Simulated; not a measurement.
# H_O in SiO2 (P4_2/mnm), charge +2, part 2 of 2

Wanted: the geometry of H_O at charge +2 in SiO2 (P4_2/mnm), and the states that it brings. We take a cell of 96 host atoms with 1 O taken out and 1 H put in.

Plane-wave PAW DFT, r2SCAN; relaxation and single points of a defect supercell at fixed charge in a uniform background.

So far: The structure; Geometry, r2SCAN.

### 3. Single point on the relaxed structure

Level of this step: plane-wave PAW DFT, r2SCAN; single point of a charged defect supercell on the structure relaxed with r2SCAN; PAW set soft_1.

The relaxed structure is kept and the sampling changed to a 2×2×2 shifted mesh. This run also reports how far each state near the gap is spread, and the spin density at the nuclei.

The sampling is now a 2×2×2 shifted mesh.

Input file qp2_M1.point/input.yaml:

```yaml
crystal:
  checkpoint: "../qp2_M1.relax.run"
  host: checkpoint
total_charge: 2
basis:
  ecutwfc: 500
  xc_grid: 2
hamiltonian:
  xc: r2scan
  pseudopotentials: { kind: paw, paw: { folder: soft_1 } }
kpoints:
  mp_grid: { grid: [2, 2, 2], shift: [0.5, 0.5, 0.5] }
magnetization:
  spin_polarized: true
  initial_magnetization: 1
  spin_locking: { lock_magnetization: hard }
scf:
  occupations: { method: fermi_dirac, width: 0.01 }
  max_iter: 60
output:
  forces: true
  eigenvalues: true
  charged_corrections:
    epsilon: [3.41, 3.41, 3.58]
    static_epsilon: [11.6, 11.6, 9.01]
    defect_position: [0.528052, 0.721948, 0.375]
  eigenstates: { localisation: true }
  populations: true
  efg: {}
checkpoint:
  read: "../qp2_M1.relax.run"
  write: "../qp2_M1.point.run"
  compress: false
  write_wavefunctions: false
  write_every: 100000
```

Launch:

```sh
dft run input.yaml --threads 8 --pin off --max-ram 22609MiB --backend cpu --events-out ev --progress --plain --runs-dir out
```

Numbers of over 12 decimals in the logs are rounded to 6 here.

What it wrote:

```text
[...]
crystal.checkpoint: the structure is that of <dir>, a `relax` run, at its step 8: its result, under r2scan at a charge of 2 e; 96 atoms read, 0 with a starting moment; crystal.structure_sha256 for this input is
[...]
Crystal: 96 atoms, lattice volume = 747.688 Å³
Basis set: ecut = 500 eV, 18959 PW (Γ), exchange–correlation on 150×150×180 points (8 copies of the dense FFT grid, shifted against one another)
Bands: 349, of which v1, the nominal top of the filled ones, is band 253 counted from 1 (252 counted from 0)
Symmetry: 1 space group operations
[...]
k-points: 4 of 8 (time reversal used)
[...]
Stability of the state it starts from, as read at its close in the collinear treatment: not read, because the mixer in use, unlike msr1, does not test its closes by its own steps (another_mixer); its run was given moments
Starting moments: Σ|m| = 1 μB on 96 of 96 sites; this step starts from the density that it was given
[...]
SCF iter   9: F=-56416.027784 eV  HF=-56416.027784 eV  |F-HF|=8.91e-9  |Δ(HF+E_count)|=   3.40e-8  Δρ=1.04e-6 (↑1.01e-6 ↓1.04e-6)  dr2=1.61e-8  dr2_τ=4.09e-10  dr2_m=1.52e-10  M=1.000 μB ∫|m|=1.180 μB  ethr=1.30e-11  ⟨swp⟩=3.0  Hψ=6357  notcnv=0
SCF 1 converged in 9 iterations: F = -56416.027784 eV  dr2 = 1.61e-8
[...]
this state was not tested for a lower state beside it, because the mixer in use, unlike msr1, does not test its closes by its own steps (another_mixer; see scf.mixing.algorithm and scf.lower_state_search)
SCF converged after 9 iterations
Magnetization: 1.0000 μB (253.0000 up, 252.0000 down)
Absolute magnetization: 1.1793 μB (∫|ρ↑−ρ↓|, with the PAW one-centre terms)
[...]
Per-site moments (μB) at R_I (Å): [(-0.000751829, 0.723832), (-0.000539412, 0.714443), (-0.000701498, 0.726676), [... 93 left out ...]
Free energy (F): -56416.027784 eV
[...]
Internal energy: -56416.027125 eV  (E = F + TS)
E sigma→0 (E₀):  -56416.027454 eV
Entropy (-TS):   -0.000659 eV (-0.007 meV/atom)
Fermi energy:    9.655290 (↑ 12.640291, ↓ 9.498205) eV
[...]
--- Forces (eV/Å), atoms counted from 1 ---
  atom   1  Si     0.02935229     0.04401039    -0.02674919
  atom   2  Si     0.03773340     0.03176516    -0.02480378
  [... 25 atoms left out ...]
  atom  28  Si     0.03706321    -0.03767243     0.00047701
  [... 15 atoms left out ...]
  atom  44  O      0.03150692     0.00653637    -0.01141909
  [... 8 atoms left out ...]
  atom  53  O     -0.00580388    -0.03295739     0.01182444
  [... 1 atom left out ...]
  atom  55  O     -0.01437520     0.00830621    -0.02385904
  [... 18 atoms left out ...]
  atom  74  Si     0.03227565     0.04870519    -0.01536140
  [... 3 atoms left out ...]
  atom  78  O     -0.01983454    -0.02533981    -0.02120229
  [... 2 atoms left out ...]
  atom  81  H     -0.00943246     0.01045051    -0.00028810
  [... 1 atom left out ...]
  atom  83  O     -0.02459916     0.02385463     0.00069048
  [... 1 atom left out ...]
  atom  85  Si    -0.04888777    -0.03212163     0.01265718
  [... 3 atoms left out ...]
  atom  89  O      0.02778647     0.00794207    -0.02886071
  [... 7 atoms left out ...]
  max |Σ_I F_I| component: 8.97e-3 eV/Å
--- PAW observables at the nuclei: V_zz in 10²¹ V/m², potentials from the cell's mean, atoms counted from 1 ---
  [... 54 lines on atoms farther from the defect left out ...]
  atom  28  Si V_zz =    +2.954939   η = 0.2182   by run symmetry: allowed
            electrostatic potential = -1359.866569 V   contact ρ = 12844.325027 e/Å³   contact ρ_s (e/Å³): all electrons -0.014074, valence -0.013810
  [... 30 lines on atoms farther from the defect left out ...]
  atom  44  O  V_zz =    -9.745653   η = 0.1926   by run symmetry: allowed
[...]
atom  53  O  V_zz =    -9.746549   η = 0.1928   by run symmetry: allowed
[...]
atom  55  O  V_zz =    -9.875795   η = 0.1874   by run symmetry: allowed
[...]
atom  74  Si V_zz =    -1.600984   η = 0.4129   by run symmetry: allowed
[...]
atom  78  O  V_zz =   -10.986165   η = 0.3043   by run symmetry: allowed
[...]
atom  81  H  V_zz =    -0.746771   η = 0.1799   by run symmetry: allowed
[...]
atom  83  O  V_zz =   -11.571968   η = 0.0921   by run symmetry: allowed
[...]
atom  85  Si V_zz =    -1.606634   η = 0.4149   by run symmetry: allowed
[...]
atom  89  O  V_zz =   -10.812949   η = 0.3121   by run symmetry: allowed
[...]
F Makov-Payne    = n/a  (the rows are of the electrons' constant alone; dft place-levels tells what screens the charge)
[...]
--- Band table (eV; the first three rows and the last of 8) ---
[...]
[... further k-points left out ...]
--- Löwdin populations: 96 sites ---
  site symbol       q [e]    m [muB]
     0     Si      2.3256    -0.0028
     1     Si      2.3220    -0.0020
  [... 25 atoms left out ...]
    27     Si      2.3204    -0.0012
  [... 15 atoms left out ...]
    43      O      6.7140     0.0095
  [... 8 atoms left out ...]
    52      O      6.7140     0.0095
  [... 1 atom left out ...]
    54      O      6.7152     0.0063
  [... 18 atoms left out ...]
    73     Si      2.3912    -0.0015
  [... 3 atoms left out ...]
    77      O      6.7207     0.0085
  [... 2 atoms left out ...]
    80      H      1.2133     0.0012
  [... 1 atom left out ...]
    82      O      6.7139     0.0088
  [... 1 atom left out ...]
    84     Si      2.3911    -0.0015
  [... 3 atoms left out ...]
    88      O      6.7187     0.0128
  [... 7 atoms left out ...]
  spilling = 0.011810 (of n_electrons = 505.000000)
```

It took 3.5 min on 8 threads of Arm Neoverse V2, shared host; peak memory 11 GiB; 24 min of CPU time.

Under r2SCAN at a 2×2×2 shifted mesh the largest force component on this structure is 0.07 eV/Å.

States next to the filling edge at the first k-point, on the run's own zero (eigenstates.tsv). The participation number counts the atoms that a state is spread over, of 96; bands count from 0.

| spin | band | energy (eV) | occupation | participation | largest share on | share |
| --- | --- | --- | --- | --- | --- | --- |
| down | 246 | 8.956 | 1.00 | 42.9 | O60 | 0.05 |
| down | 247 | 9.010 | 1.00 | 40.6 | O77 | 0.06 |
| down | 248 | 9.044 | 1.00 | 43.7 | O31 | 0.05 |
| down | 249 | 9.134 | 1.00 | 44.0 | O93 | 0.04 |
| down | 250 | 9.150 | 1.00 | 48.5 | O33 | 0.03 |
| down | 251 | 9.327 | 1.00 | 59.7 | O9 | 0.03 |
| down | 252 | 9.864 | 0.00 | 61.4 | O21 | 0.02 |
| down | 253 | 15.531 | 0.00 | 7.4 | H81 | 0.25 |
| down | 254 | 16.027 | 0.00 | 7.3 | Si28 | 0.27 |
| down | 255 | 16.963 | 0.00 | 88.0 | Si39 | 0.02 |
| down | 256 | 18.089 | 0.00 | 84.7 | Si13 | 0.02 |
| up | 247 | 8.940 | 1.00 | 42.3 | O77 | 0.06 |
| up | 248 | 8.981 | 1.00 | 44.7 | O31 | 0.05 |
| up | 249 | 9.054 | 1.00 | 45.7 | O36 | 0.04 |
| up | 250 | 9.077 | 1.00 | 48.6 | O33 | 0.04 |
| up | 251 | 9.250 | 1.00 | 60.1 | O9 | 0.03 |
| up | 252 | 9.777 | 1.00 | 61.8 | O41 | 0.02 |
| up | 253 | 15.526 | 0.00 | 7.4 | H81 | 0.25 |
| up | 254 | 16.023 | 0.00 | 7.3 | Si28 | 0.27 |
| up | 255 | 16.947 | 0.00 | 88.0 | Si39 | 0.02 |
| up | 256 | 18.088 | 0.00 | 84.6 | Si13 | 0.02 |
| up | 257 | 18.304 | 0.00 | 57.4 | Si4 | 0.05 |

Löwdin populations of the atoms near the centre, and their excess over far atoms of the same element, which can also hold differences between inequivalent host sites (the log counts sites from 0):

| atom | distance from the centre (Å) | electrons | excess |
| --- | --- | --- | --- |
| H81 | 0.12 | 1.213 | - |
| Si74 | 1.83 | 2.391 | 0.064 |
| Si85 | 1.83 | 2.391 | 0.064 |
| Si28 | 2.02 | 2.320 | -0.007 |
| O83 | 2.30 | 6.714 | -0.004 |
| O44 | 2.48 | 6.714 | -0.003 |
| O55 | 2.48 | 6.715 | -0.002 |
| O53 | 2.48 | 6.714 | -0.003 |

The atoms' spheres hold 0.92 of the 1 μB, none over 0.03 μB.

Contact couplings A = (2/3) μ0 ge μB gN μN ρs / (2S h), for each element's most abundant magnetic isotope:

| atom | isotope | distance from the centre (Å) | contact spin density (e/Å³) | A (MHz) |
| --- | --- | --- | --- | --- |
| Si64 | 29Si | 5.63 | -0.0327 | 4.3 |
| Si40 | 29Si | 6.18 | -0.0305 | 4.0 |
| Si25 | 29Si | 5.24 | -0.0302 | 4.0 |
| Si62 | 29Si | 5.23 | -0.0302 | 4.0 |
| Si1 | 29Si | 4.17 | -0.0292 | 3.9 |
| Si14 | 29Si | 4.17 | -0.0292 | 3.8 |
| Si73 | 29Si | 6.17 | -0.0291 | 3.8 |
| Si86 | 29Si | 6.17 | -0.0291 | 3.8 |
| Si88 | 29Si | 4.15 | -0.0280 | 3.7 |
| Si16 | 29Si | 4.14 | -0.0280 | 3.7 |

### 4. One more run at this charge

A result that moves with a numerical setting isn't converged in it, so settings are changed against the first run's last step.

Input file qp2_M1.try0/input.yaml:

```yaml
crystal:
  lattice:
    - [0.0, 8.36959071, 5.3368095]
    - [8.36959071, 0.0, 5.3368095]
    - [8.36959071, 8.36959071, 0.0]
  atoms:
    - { symbol: Si, position: [0.00037726, 0.00069221, -0.00121529] }
    - { symbol: Si, position: [0.24799666, 0.25525714, 0.24768284] }
[... 25 atom lines left out ...]
    - { symbol: Si, position: [0.35688747, 0.89282992, 0.3744955] }
[... 1 atom line left out ...]
    - { symbol: O, position: [0.25497949, 0.75161387, 0.40048968] }
[... 13 atom lines left out ...]
    - { symbol: O, position: [0.25538743, 0.75138145, 0.5915737] }
[... 8 atom lines left out ...]
    - { symbol: O, position: [0.49834315, -0.00567154, 0.15741112] }
[... 1 atom line left out ...]
    - { symbol: O, position: [0.49810541, -0.00525385, 0.34849094] }
[... 18 atom lines left out ...]
    - { symbol: Si, position: [0.75830377, 0.74667475, 0.24682406] }
[... 3 atom lines left out ...]
    - { symbol: O, position: [0.74708894, 0.74950896, 0.40195133] }
[... 1 atom line left out ...]
    - { symbol: O, position: [0.74712612, 0.74939244, 0.10028575] }
    - { symbol: H, position: [0.53821368, 0.71152743, 0.37446452] }
[... 1 atom line left out ...]
    - { symbol: O, position: [0.72231285, 0.52739775, 0.37449961] }
[... 1 atom line left out ...]
    - { symbol: Si, position: [0.50306228, 0.49137851, 0.50216691] }
[... 3 atom lines left out ...]
    - { symbol: O, position: [0.50032936, 0.50259707, 0.64869133] }
[... 6 atom lines left out ...]
    - { symbol: O, position: [0.97285255, 0.77899189, 0.62350384] }
  host:
    repeats: [2, 2, 2]
    atoms:
      - { symbol: Si, position: [0.0, 0.0, 0.0] }
      - { symbol: Si, position: [0.5, 0.5, 0.5] }
      # ... 10 more atoms of the perfect host
total_charge: 2
basis:
  ecutwfc: 500
  xc_grid: 4
hamiltonian:
  xc: r2scan
  pseudopotentials: { kind: paw, paw: { folder: soft_1 } }
kpoints:
  mp_grid: { grid: [1, 1, 1], shift: [0.25, 0.25, 0.25] }
magnetization:
  spin_polarized: true
  initial_magnetization: 1
  spin_locking: { lock_magnetization: hard }
scf:
  occupations: { method: fixed }
  max_iter: 60
output:
  forces: true
  eigenvalues: true
  charged_corrections:
    epsilon: [3.41, 3.41, 3.58]
    static_epsilon: [11.6, 11.6, 9.01]
    defect_position: [0.528052, 0.721948, 0.375]
```

What it wrote:

```text
[...]
Crystal: 96 atoms, lattice volume = 747.688 Å³
Basis set: ecut = 500 eV, 18959 PW (Γ), exchange–correlation on 300×300×360 points (64 copies of the dense FFT grid, shifted against one another)
Bands: 349, of which v1, the nominal top of the filled ones, is band 253 counted from 1 (252 counted from 0)
Symmetry: 1 space group operations
[...]
k-points: 1
[...]
Starting moments: Σ|m| = 1 μB on 96 of 96 sites
[...]
SCF iter   1: F=—  HF=-56437.311453 eV  |F-HF|=—  |Δ(HF+E_count)|=         —  Δρ=7.67e-2 (↑7.67e-2 ↓7.50e-2)  dr2=1.42e2  dr2_τ=4.41e0  dr2_m=1.79e-2  M=1.000 μB ∫|m|=1.011 μB  β_m=1.20  ethr=3.10e-3  ⟨swp⟩=5.0  Hψ=2542  notcnv=0  defer=188
[...]
SCF iter  13: F=-56415.927480 eV  HF=-56415.927480 eV  |F-HF|=1.35e-9  |Δ(HF+E_count)|=   4.20e-8  Δρ=5.44e-7 (↑5.43e-7 ↓5.44e-7)  dr2=5.46e-9  dr2_τ=1.19e-10  dr2_m=9.15e-11  M=1.000 μB ∫|m|=1.205 μB  ethr=1.31e-11  ⟨swp⟩=3.0  Hψ=1692  notcnv=0
SCF 1 converged in 13 iterations: F = -56415.927480 eV  dr2 = 5.46e-9
[...]
SCF converged after 13 iterations
Magnetization: 1.0000 μB (253.0000 up, 252.0000 down)
Absolute magnetization: 1.2045 μB (∫|ρ↑−ρ↓|, with the PAW one-centre terms)
[...]
Per-site moments (μB) at R_I (Å): [(-0.000752247, 0.723832), (-0.000584841, 0.714443), (-0.000760478, 0.726676), [... 93 left out ...]
Free energy (F): -56415.927480 eV
[...]
Internal energy: -56415.927480 eV  (E = F + TS)
E sigma→0 (E₀):  -56415.927480 eV
Fermi energy:    9.777965 (↑ 9.777965, ↓ 9.332322) eV
[...]
--- Forces (eV/Å), atoms counted from 1 ---
  atom   1  Si    -0.00090333     0.00067335    -0.00093241
  atom   2  Si    -0.00017591    -0.00005754     0.00020012
  [... 25 atoms left out ...]
  atom  28  Si     0.00173946    -0.00241720     0.00061316
  [... 15 atoms left out ...]
  atom  44  O     -0.00274285    -0.00040452     0.00318327
  [... 8 atoms left out ...]
  atom  53  O      0.00086135     0.00151216    -0.00276439
  [... 1 atom left out ...]
  atom  55  O     -0.00218834    -0.00045432    -0.00268911
  [... 18 atoms left out ...]
  atom  74  Si    -0.00025936     0.00019114    -0.00490859
  [... 3 atoms left out ...]
  atom  78  O      0.00285979     0.00229133     0.00128022
  [... 2 atoms left out ...]
  atom  81  H      0.00865272    -0.00763670     0.00003400
  [... 1 atom left out ...]
  atom  83  O     -0.00893299     0.00828514     0.00122593
  [... 1 atom left out ...]
  atom  85  Si     0.00159139    -0.00153369     0.00411051
  [... 3 atoms left out ...]
  atom  89  O      0.00228051     0.00215684    -0.00189919
  [... 7 atoms left out ...]
  max |Σ_I F_I| component: 6.70e-5 eV/Å
[...]
--- Band table (eV) ---
[...]
```

Elapsed: 65 s, on 8 threads; peak memory 4.9 GiB.

The change under test: basis.xc_grid = 4 (was 2). Keys that steer the run, such as step limits, occupations and the start, can differ too, as the input shows.

The energy moves by 0.002 eV against the sound run on this structure.

From the caveats of place-levels on the r2SCAN run of this state at a 2×2×2 shifted mesh, each cut to its opening words:

- charge +2 (1 μB): it parts from the run at its places by a charge that spreads by about 2.1 Å along one vector (1.4 Å or more is wide), by its potential at epsilon [3.41, 3.41, [...]
- charge +2 (1 μB): a band-filling correction moves a carrier to the host's band edge, which changes its energy by -0.695 eV
- charge +2 (1 μB): its alignment with the host at atomic sites is doubtful: the mean over the far sites moves by +0.0792 eV from their farther parts to their nearer, more than [...]
- charge +2 (1 μB): its moments are held at its close (magnetization.spin_locking), by a field of 0.139 eV a Bohr magneton, and its energy and levels are of the state that this [...]
- charge +2 (1 μB): flagged: stability check not made

### 5. Summary of results

| Item | Value |
| --- | --- |
| charge | +2 |
| total moment | 1.00 μB, locked in the input |
| energy gained in the first finished relaxation of this state as set up | 4.51 eV, from the randomly displaced start |
| largest displacement from the ideal sites | 0.21 Å |
| neighbours of H81 | Si 1.75, Si 1.75, Si 2.15, O 2.18, O 2.44, O 2.44, O 2.44, O 2.44 Å |
| move of H81 off its site | 0.12 Å |
| states at the filling edge | highest filled above lowest empty |

In words: At charge +2 the cell relaxes by 4.51 eV from its start (a figure that depends in part on that start) in its first finished relaxation; after the last one (r2SCAN) atoms stand up to 0.21 Å from the ideal sites. place-levels (r2SCAN) holds charge +2 at 1 μB, and puts (+2/+1) at 0.00 eV (with band filling) above the valence top, with a gap of 6.53 eV. The energy fell by 4.508 eV from the randomly displaced start; against the sites as typed, Si28 ends farthest off, by 0.21 Å, once the mean shift is taken out. Against a neutral run at the same places, place-levels reads the difference in charge as wide (2.13 Å where it is widest against the cell, wide from 1.37 Å); the carrier so read can be that of either run. Under r2SCAN at a 2×2×2 shifted mesh, the highest filled level lies above the lowest empty one, over k-points or spin channels, under a smearing of 0.01 eV. Under r2SCAN at a 2×2×2 shifted mesh, the place-levels run that reads this state adds a band-filling term of -0.70 eV, which it does where it finds carriers beyond a band edge of the host. Under r2SCAN the spin or a carrier reads as spread out; as far as it is, those hyperfine couplings shrink as the cell grows and aren't those of a centre alone. Limits: r2SCAN makes the gap too small and tends to spread out bound carriers.

[Logs are printed without paths, hosts, clocks, repeated set-up lines and the standing remarks that a program may print on its own settings, such as how far it seeks lower states.]

[Hosts, paths, dates, database ids (printed as entryN), source tags and the programs' standing remarks are cut or masked in the printed files.]

[A defect's name tells the site on which it was built; relaxed atoms can leave that site.]

[For some hosts the program warned that the k-mesh of the response run may be too coarse for force constants and the static dielectric constant; such warnings are not shown here.]
